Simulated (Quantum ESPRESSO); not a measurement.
**Cd K-edge XANES of CdAg (Pm-3m)**

Aim: the near-edge shape at the Cd K edge of CdAg (Pm-3m), and what the core hole does to it.

Method: X-ray absorption near-edge structure, plane-wave PAW PBEsol, one-electron final states by a Lanczos continued fraction, in Quantum ESPRESSO 7.5.

### 1. The structure

It takes space group Pm-3m (No. 221, cubic). The conventional cell has a = 3.330 Å, b = 3.330 Å, c = 3.330 Å, α = 90.00°, β = 90.00°, γ = 90.00°. Nearest to Cd lie 8 Ag at 2.88 Å. Nearest to Ag lie 8 Cd at 2.88 Å. Farther neighbours are not listed.

### 2. Ground state of the crystal

The ground state comes first: it tells whether the system has a gap, which decides how the excited electron is treated.

scf.in reads:

```
&control
   calculation='scf', prefix='x', pseudo_dir='../pp', outdir='tmp', tprnfor=.true.
/
&system
   ibrav=0, nat=2, ntyp=2, nbnd=16
   ecutwfc=45, ecutrho=560
   occupations='smearing', smearing='mv', degauss=0.015
/
&electrons
   conv_thr=2.0e-08, electron_maxstep=120
   mixing_beta=0.5
/
ATOMIC_SPECIES
Cd3 1.0 Cd.pbesol-n-kjpaw.UPF
Ag 1.0 Ag.pbesol-n-kjpaw.UPF
CELL_PARAMETERS angstrom
  3.33000000 0.00000000 0.00000000
  0.00000000 3.33000000 0.00000000
  0.00000000 0.00000000 3.33000000
ATOMIC_POSITIONS crystal
Cd3  0.50000000 0.50000000 0.50000000
Ag   0.00000000 0.00000000 0.00000000
K_POINTS automatic
8 8 8 0 0 0
```

Cd.pbesol-n-kjpaw.ld1.in reads:

```
&input
   title='Cd', zed=48., rel=1, iswitch=3, dft='PBESOL',
   config='[Kr] 5s2 5p0.5 4d9.5'
/
&inputp
   file_pseudopw='Cd.pbesol-n-kjpaw.UPF', author='',
   lpaw=.true.,
   pseudotype=3,
   lloc=-1,
   rcloc=2.4,
   which_augfun='PSQ',
   rmatch_augfun_nc=.true.,
   nlcc=.true.,
   new_core_ps=.true.,
   rcore=1.8,
   tm=.true.,
   lgipaw_reconstruction=.true., use_paw_as_gipaw=.true.
/
6
5S  1  0  2.00  0.00  1.60  2.30  0.0
5S  1  0  0.00  6.00  1.60  2.30  0.0
5P  2  1  0.50  0.00  1.60  2.30  0.0
5P  2  1  0.00  8.00  1.60  2.30  0.0
4D  3  2  9.50  0.00  0.75  1.80  0.0
4D  3  2  0.00  4.30  0.75  1.80  0.0
```

Ag.pbesol-n-kjpaw.ld1.in reads:

```
&input
   title='Ag', zed=47., rel=1, iswitch=3, dft='PBESOL',
   config='[Kr] 5s1.5 5p0 4d9.5'
/
&inputp
   file_pseudopw='Ag.pbesol-n-kjpaw.UPF', author='',
   lpaw=.true.,
   pseudotype=3,
   lloc=-1,
   rcloc=2.4,
   which_augfun='PSQ',
   rmatch_augfun_nc=.true.,
   nlcc=.true.,
   new_core_ps=.true.,
   rcore=1.8,
   tm=.true.,
   lgipaw_reconstruction=.true., use_paw_as_gipaw=.true.
/
6
5S  1  0  1.50  0.00  1.60  2.20  0.0
5S  1  0  0.00  6.50  1.60  2.20  0.0
5P  2  1  0.00  0.00  1.60  2.20  0.0
5P  2  1  0.00  6.00  1.60  2.20  0.0
4D  3  2  9.50  0.00  1.60  1.70  0.0
4D  3  2  0.00  0.03  1.60  1.70  0.0
```

Run with:

```sh
OMP_NUM_THREADS=1 mpirun --oversubscribe --bind-to none -np 4 pw.x -nk 4 -in scf.in > scf.out
```

Log:

```text
     [... banner and references ...]
using ibrav=0 with symmetry is DISCOURAGED, use correct ibrav instead

     G-vector sticks info
     --------------------

     Using Slab Decomposition

     bravais-lattice index     =            0
     lattice parameter (alat)  =       6.2928  a.u.
     unit-cell volume          =     249.1892 (a.u.)^3
     number of atoms/cell      =            2
     number of atomic types    =            2
     number of electrons       =        23.00
     number of Kohn-Sham states=           16
     kinetic-energy cutoff     =      45.0000  Ry
     charge density cutoff     =     560.0000  Ry
     scf convergence threshold =      2.0E-08
     mixing beta               =       0.5000
     number of iterations used =            8  plain     mixing
     Exchange-correlation= SLA  PW   PSX  PSC
                           (   1   4  10   8   0   0   0)

     celldm(1)=   6.292788  celldm(2)=   0.000000  celldm(3)=   0.000000
     celldm(4)=   0.000000  celldm(5)=   0.000000  celldm(6)=   0.000000

     crystal axes: (cart. coord. in units of alat)
               a(1) = (   1.000000   0.000000   0.000000 )
               a(2) = (   0.000000   1.000000   0.000000 )
               a(3) = (   0.000000   0.000000   1.000000 )

     reciprocal axes: (cart. coord. in units 2 pi/alat)
               b(1) = (  1.000000  0.000000  0.000000 )
               b(2) = (  0.000000  1.000000  0.000000 )
               b(3) = (  0.000000  0.000000  1.000000 )

     PseudoPot. #1 for Cd:     Pseudo is Projector augmented-wave + core cor, Zval = 12.0

     PseudoPot. #2 for Ag:     Pseudo is Projector augmented-wave + core cor, Zval = 11.0

     atomic species   valence    mass     pseudopotential
     Cd3              12.00     1.00000     Cd( 1.00)
     Ag               11.00     1.00000     Ag( 1.00)

     48 Sym. Ops., with inversion, found

   Cartesian axes

     site n.     atom                  positions (alat units)
         1        Cd3    tau(   1) = (   0.5000000   0.5000000   0.5000000  )
         2        Ag     tau(   2) = (   0.0000000   0.0000000   0.0000000  )

     number of k points=    35  Marzari-Vanderbilt smearing, width (Ry)=  0.0150
                       cart. coord. in units 2pi/alat
        k(    1) = (   0.0000000   0.0000000   0.0000000), wk =   0.0039062
        k(    2) = (   0.0000000   0.0000000   0.1250000), wk =   0.0234375
        k(    3) = (   0.0000000   0.0000000   0.2500000), wk =   0.0234375
        k(    4) = (   0.0000000   0.0000000   0.3750000), wk =   0.0234375
        k(    5) = (   0.0000000   0.0000000  -0.5000000), wk =   0.0117188
[...]
k(   33) = (   0.3750000   0.3750000  -0.5000000), wk =   0.0468750
        k(   34) = (   0.3750000  -0.5000000  -0.5000000), wk =   0.0234375
        k(   35) = (  -0.5000000  -0.5000000  -0.5000000), wk =   0.0039062

     Dense  grid:    55707 G-vectors     FFT dimensions: (  48,  48,  48)

     Smooth grid:    10131 G-vectors     FFT dimensions: (  27,  27,  27)

     Initial potential from superposition of free atoms

     starting charge      22.9952, renormalised to      23.0000
     Starting wfcs are   18 randomized atomic wfcs
     Checking if some PAW data can be deallocated...

     per-process dynamical memory:    38.7 Mb

     Self-consistent Calculation

     iteration #  1     ecut=    45.00 Ry     beta= 0.50
     Davidson diagonalization with overlap
     ethr =  1.00E-02,  avg # of iterations =  5.0

     Threshold (ethr) on eigenvalues was too large:
     Diagonalizing with lowered threshold

     Davidson diagonalization with overlap
     ethr =  7.06E-05,  avg # of iterations =  7.6

     total energy              =    -726.83374521 Ry
     estimated scf accuracy    <       0.02065234 Ry

     iteration #  2     ecut=    45.00 Ry     beta= 0.50
     Davidson diagonalization with overlap
[...]
iteration #  5     ecut=    45.00 Ry     beta= 0.50
     Davidson diagonalization with overlap
     ethr =  2.43E-07,  avg # of iterations =  2.7

     total energy              =    -726.84172237 Ry
     estimated scf accuracy    <       0.00000825 Ry

     iteration #  6     ecut=    45.00 Ry     beta= 0.50
     Davidson diagonalization with overlap
     ethr =  3.59E-08,  avg # of iterations =  2.3

     total energy              =    -726.84172526 Ry
     estimated scf accuracy    <       0.00000089 Ry

     iteration #  7     ecut=    45.00 Ry     beta= 0.50
     Davidson diagonalization with overlap
     ethr =  3.85E-09,  avg # of iterations =  3.4

     total energy              =    -726.84172500 Ry
     estimated scf accuracy    <       0.00000087 Ry

     iteration #  8     ecut=    45.00 Ry     beta= 0.50
     Davidson diagonalization with overlap
     ethr =  3.79E-09,  avg # of iterations =  2.3

     End of self-consistent calculation

          k = 0.0000 0.0000 0.0000 (  1309 PWs)   bands (ev):

     3.4339   3.4339   3.9349   4.1529   4.1529   4.1529   7.6371   7.6371
     8.5279   8.5279   8.5279  17.8268  17.8268  17.8268  22.3611  23.5873

          k = 0.0000 0.0000 0.1250 (  1281 PWs)   bands (ev):

     3.4674   3.5123   4.1341   4.1341   4.1720   4.1788   7.6032   7.6890
     8.4173   8.4173   8.5037  16.1562  18.2494  18.2494  22.8070  23.6462

          k = 0.0000 0.0000 0.2500 (  1285 PWs)   bands (ev):

     3.5495   3.6877   4.0880   4.0880   4.2178   4.9072   7.5182   7.8211
[...]
k = 0.0000 0.0000 0.3750 (  1250 PWs)   bands (ev):

[...]
k = 0.0000 0.0000-0.5000 (  1238 PWs)   bands (ev):

[...]
k = 0.0000 0.1250 0.1250 (  1285 PWs)   bands (ev):

[...]
k = 0.0000 0.1250-0.5000 (  1264 PWs)   bands (ev):

[...]
k = 0.0000 0.2500-0.5000 (  1260 PWs)   bands (ev):

[...]
k = 0.0000 0.3750-0.5000 (  1266 PWs)   bands (ev):

[...]
k = 0.0000-0.5000-0.5000 (  1260 PWs)   bands (ev):

[...]
k = 0.1250 0.1250-0.5000 (  1272 PWs)   bands (ev):

[...]
k = 0.1250 0.2500-0.5000 (  1268 PWs)   bands (ev):

[...]
k = 0.1250 0.3750-0.5000 (  1262 PWs)   bands (ev):

[...]
k = 0.1250-0.5000-0.5000 (  1268 PWs)   bands (ev):

[...]
k = 0.2500 0.2500 0.3750 (  1266 PWs)   bands (ev):

[...]
k = 0.2500 0.2500-0.5000 (  1262 PWs)   bands (ev):

[...]
k = 0.2500 0.3750 0.3750 (  1273 PWs)   bands (ev):

[...]
k = 0.2500 0.3750-0.5000 (  1266 PWs)   bands (ev):

[...]
k = 0.2500-0.5000-0.5000 (  1272 PWs)   bands (ev):

[...]
k = 0.3750 0.3750 0.3750 (  1268 PWs)   bands (ev):

[...]
k = 0.3750 0.3750-0.5000 (  1288 PWs)   bands (ev):

[...]
k = 0.3750-0.5000-0.5000 (  1276 PWs)   bands (ev):

[...]
8.6553   8.7984  14.8165  15.0161  15.0161  15.7650  18.0939  18.9859

          k =-0.5000-0.5000-0.5000 (  1328 PWs)   bands (ev):

     3.6609   3.6609   3.6609   4.5621   4.5621   7.0343   7.0343   7.0343
     8.8018   8.8018  15.2003  16.9388  17.0858  17.0860  17.0860  17.1675

     the Fermi energy is    12.5199 ev

!    total energy              =    -726.84172525 Ry
     total all-electron energy =    -21811.442828 Ry
     estimated scf accuracy    <       0.00000002 Ry
     smearing contrib. (-TS)   =       0.00051501 Ry
     internal energy E=F+TS    =    -726.84224026 Ry

     The total energy is F=E-TS. E is the sum of the following terms:
     one-electron contribution =     -10.12746231 Ry
     hartree contribution      =      34.28843382 Ry
     xc contribution           =     -44.82731291 Ry
     ewald contribution        =    -153.12686983 Ry
     one-center paw contrib.   =    -553.04902903 Ry

     convergence has been achieved in   8 iterations

     Forces acting on atoms (cartesian axes, Ry/au):

     atom    1 type  1   force =     0.00000000    0.00000000    0.00000000
     atom    2 type  2   force =     0.00000000    0.00000000    0.00000000

     Total force =     0.000000     Total SCF correction =     0.000000

     XML data file, charge density, pseudopotentials, collected wavefunctions

=------------------------------------------------------------------------------=
   JOB DONE.
=------------------------------------------------------------------------------=
```

The job ended after 5.5 s (4 MPI ranks of Intel Xeon 6975P-C (Granite Rapids), shared host; peak memory 0.11 GiB; 21 s of CPU time).

Absorbing atoms carry a label of their own (element plus a letter or digit), as the spectrum program needs them as separate species.

On this mesh the highest filled and lowest empty levels lie 0.37 eV apart, but the smearing tails reach them, so the set-up went on as for a metal, with the excited electron kept in a neutral cell.

### 3. Spectrum without a core hole, Cd atom 1

Without a hole the spectrum is the empty density of states of the right symmetry on the absorber, weighted by matrix elements. It needs only the small cell and serves as the baseline.

The absorber has 8 Ag at 2.88 Å and 6 Cd at 3.33 Å (cube and octahedron, as in bcc, site symmetry m-3m).

xspectra.in reads:

```
&input_xspectra
   calculation='xanes_dipole', edge='K'
   prefix='x', outdir='tmp', xiabs=1, xe0=12.5199
   xonly_plot=.false., x_save_file='xanes.sav'
   xniter=3000, xcheck_conv=20, xerror=0.005
   xcoordcrys=.false., xepsilon(1)=1, xepsilon(2)=0, xepsilon(3)=0
/
&plot
   xnepoint=501, xemin=-10, xemax=70, terminator=.true., cut_occ_states=.true.
   xgamma=0.4
/
&pseudos
   filecore='../Cd.wfc'
/
&cut_occ
   cut_desmooth=0.1, cut_stepl=0.05, cut_stepu=0.05, cut_ierror=1e-5
/
7 7 7 0 0 0
```

Run with:

```sh
OMP_NUM_THREADS=1 mpirun --oversubscribe --bind-to none -np 4 xspectra.x -nk 4 -in xspectra.in > xspectra.out
```

Log:

```text
     [... banner and references ...]
Reading input_file

     calculation: xanes_dipole

     xepsilon  [cartesian coordinates]:   1.000000   0.000000   0.000000

     xonly_plot: FALSE
        => complete calculation: Lanczos + spectrum plot

     filecore (core-wavefunction file): ../Cd.wfc

     main plot parameters:
        cut_occ_states: TRUE
        gamma_mode:  constant
        -> using xgamma [eV]:  0.40
        xemin [eV]: -10.00
        xemax [eV]:  70.00
        xnepoint:  501
        xe0 [eV]:  12.519900 (energy zero read in input file)

[...]
x_save_file name:
     ->  xanes.sav
     x_save_file version:  2

     ... End STEP 1 ...

     ... Begin STEP 2 ...

     The spectrum is calculated using the following parameters:
        xe0 [eV]:   12.5199
        the occupied states are elimintate from the spectrum
        xemin [eV]: -10.00
        xemax [eV]:  70.00
        xnepoint:  501
        constant broadening parameter [eV]:    0.400
        Core level energy [eV]: -0.2671E+05
         (from electron binding energy of neutral atoms in X-ray data booklet)

     Cross-section successfully written in xanes.dat

     ... End STEP 2 ...

                                END JOB XSpectra
```

Run time: 11 s. Hardware: 4 MPI ranks; peak memory 0.1 GiB.

The core hole lives too briefly for so narrow a line (tabulated full width 7.3 eV). The run keeps xgamma small, and the tables are broadened afterwards: Lorentzian half width 3.64 eV (not a setting of the program: the run's 0.4 eV curve was folded afterwards with a further Lorentzian).

The Cd K spectrum, Cd atom 1, no core hole (energy from the energy zero of the input (xe0, at the border of filled and empty states); intensity scaled to a mean of 1 over the first 20 eV; folded afterwards to Lorentzian half width 3.64 eV; the points at xe0, where the cut of filled states can leave a spike, are interpolated):

| E (eV) | intensity |
| --- | --- |
| -2.0 | 0.30 |
| -1.5 | 0.33 |
| -1.0 | 0.36 |
| -0.5 | 0.40 |
| 0.0 | 0.44 |
| 0.5 | 0.48 |
| 1.0 | 0.52 |
| 1.5 | 0.56 |
| 2.0 | 0.61 |
| 2.5 | 0.65 |
| 3.0 | 0.70 |
| 3.5 | 0.75 |
| 4.0 | 0.79 |
| 4.5 | 0.84 |
| 5.0 | 0.89 |
| 5.5 | 0.93 |
| 6.0 | 0.97 |
| 6.5 | 1.01 |
| 7.0 | 1.04 |
| 7.5 | 1.07 |
| 8.0 | 1.09 |
| 8.5 | 1.12 |
| 9.0 | 1.14 |
| 9.5 | 1.15 |
| 10.0 | 1.17 |
| 10.5 | 1.18 |
| 11.0 | 1.19 |
| 11.5 | 1.20 |
| 12.0 | 1.21 |
| 12.5 | 1.21 |
| 13.0 | 1.21 |
| 13.5 | 1.20 |
| 14.0 | 1.18 |
| 14.5 | 1.17 |
| 15.0 | 1.15 |
| 15.5 | 1.13 |
| 16.0 | 1.11 |
| 16.5 | 1.10 |
| 17.0 | 1.09 |
| 17.5 | 1.09 |
| 18.0 | 1.09 |
| 18.5 | 1.09 |
| 19.0 | 1.09 |
| 19.5 | 1.09 |
| 20.0 | 1.10 |
| 20.5 | 1.10 |
| 21.0 | 1.11 |
| 21.5 | 1.12 |
| 22.0 | 1.12 |
| 22.5 | 1.13 |
| 23.0 | 1.14 |
| 23.5 | 1.15 |
| 24.0 | 1.16 |
| 24.5 | 1.17 |
| 25.0 | 1.19 |
| 25.5 | 1.20 |
| 26.0 | 1.21 |
| 26.5 | 1.22 |
| 27.0 | 1.22 |
| 27.5 | 1.23 |
| 28.0 | 1.23 |
| 28.5 | 1.23 |
| 29.0 | 1.22 |
| 29.5 | 1.22 |
| 30.0 | 1.21 |
| 30.5 | 1.20 |
| 31.0 | 1.20 |
| 31.5 | 1.19 |
| 32.0 | 1.18 |

Main maxima below 30 eV (height): 12.4 eV (1.21) and 28.1 eV (1.23). A K edge sees empty p states on the absorber.

### 4. Reference energy of the supercell

The photon energy needs a difference of total energies, so the cell and mesh of the coming hole run are first run without a hole.

scf.in reads:

```
&control
   calculation='scf', prefix='x', pseudo_dir='../pp', outdir='tmp', tprnfor=.true.
/
&system
   ibrav=0, nat=8, ntyp=2, nbnd=57
   ecutwfc=45, ecutrho=560
   occupations='smearing', smearing='mv', degauss=0.015
/
&electrons
   conv_thr=8.0e-08, electron_maxstep=120
   mixing_beta=0.5
/
ATOMIC_SPECIES
Cd 1.0 Cd.pbesol-n-kjpaw.UPF
Ag 1.0 Ag.pbesol-n-kjpaw.UPF
CELL_PARAMETERS angstrom
  3.33000000 3.33000000 3.33000000
  -3.33000000 3.33000000 -3.33000000
  -3.33000000 3.33000000 3.33000000
ATOMIC_POSITIONS crystal
Cd   0.50000000 0.00000000 0.00000000
Cd   0.00000000 0.50000000 0.00000000
Cd   0.50000000 0.50000000 0.50000000
Cd   0.00000000 0.00000000 0.50000000
Ag   0.00000000 0.00000000 0.00000000
Ag   0.50000000 0.50000000 0.00000000
Ag   0.00000000 0.50000000 0.50000000
Ag   0.50000000 0.00000000 0.50000000
K_POINTS automatic
6 6 6 0 0 0
```

Run with:

```sh
OMP_NUM_THREADS=1 mpirun --oversubscribe --bind-to none -np 4 pw.x -nk 4 -in scf.in > scf.out
```

Log:

```text
     [... banner and references ...]
[banner, memory and clock lines left out]
Found identity + (  0.5000 -0.5000 -0.0000) symmetry
     This is a supercell, fractional translations are disabled
     using ibrav=0 with symmetry is DISCOURAGED, use correct ibrav instead

     G-vector sticks info

     bravais-lattice index     =            0
     lattice parameter (alat)  =      10.8994  a.u.
     unit-cell volume          =     996.7570 (a.u.)^3
[...]
atom    1 type  1   force =     0.00000000   -0.00000000   -0.00000000
     atom    2 type  1   force =     0.00000000   -0.00000000    0.00000000
     atom    3 type  1   force =    -0.00000000    0.00000000    0.00000000
[...]
atom    7 type  2   force =    -0.00000000   -0.00000000    0.00000000
     atom    8 type  2   force =     0.00000000   -0.00000000    0.00000000

     Total force =     0.000000     Total SCF correction =     0.000000

     XML data file, charge density, pseudopotentials, collected wavefunctions
[key lines of the parts left out:]
!    total energy              =   -2907.35715115 Ry
the Fermi energy is    12.7856 ev
convergence has been achieved in  11 iterations
```

Elapsed: 36 s, on 4 MPI ranks; peak memory 0.35 GiB; 2.4 min of CPU time.

Reference energy: -1187039.058 eV with the cores included.

[end of part 1 of 3]

[Banner, clock and machine lines of the logs are left out without a mark of their own.]

[Logs are printed without paths, hosts, clocks, repeated set-up lines and the standing remarks that a program may print on its own settings, such as how far it seeks lower states.]

[Hosts, paths, dates, database ids (printed as entryN), source tags and the programs' standing remarks are cut or masked in the printed files.]

[Lists of maxima count a maximum above −3 eV only where it reaches 4 % of the highest in the window and stands out from its surroundings by 2 % of it (1.5 % where it reaches 55 %); shoulders and weaker maxima are passed over, and of the rest the first, up to two pre-edge ones and the few strongest are named.]
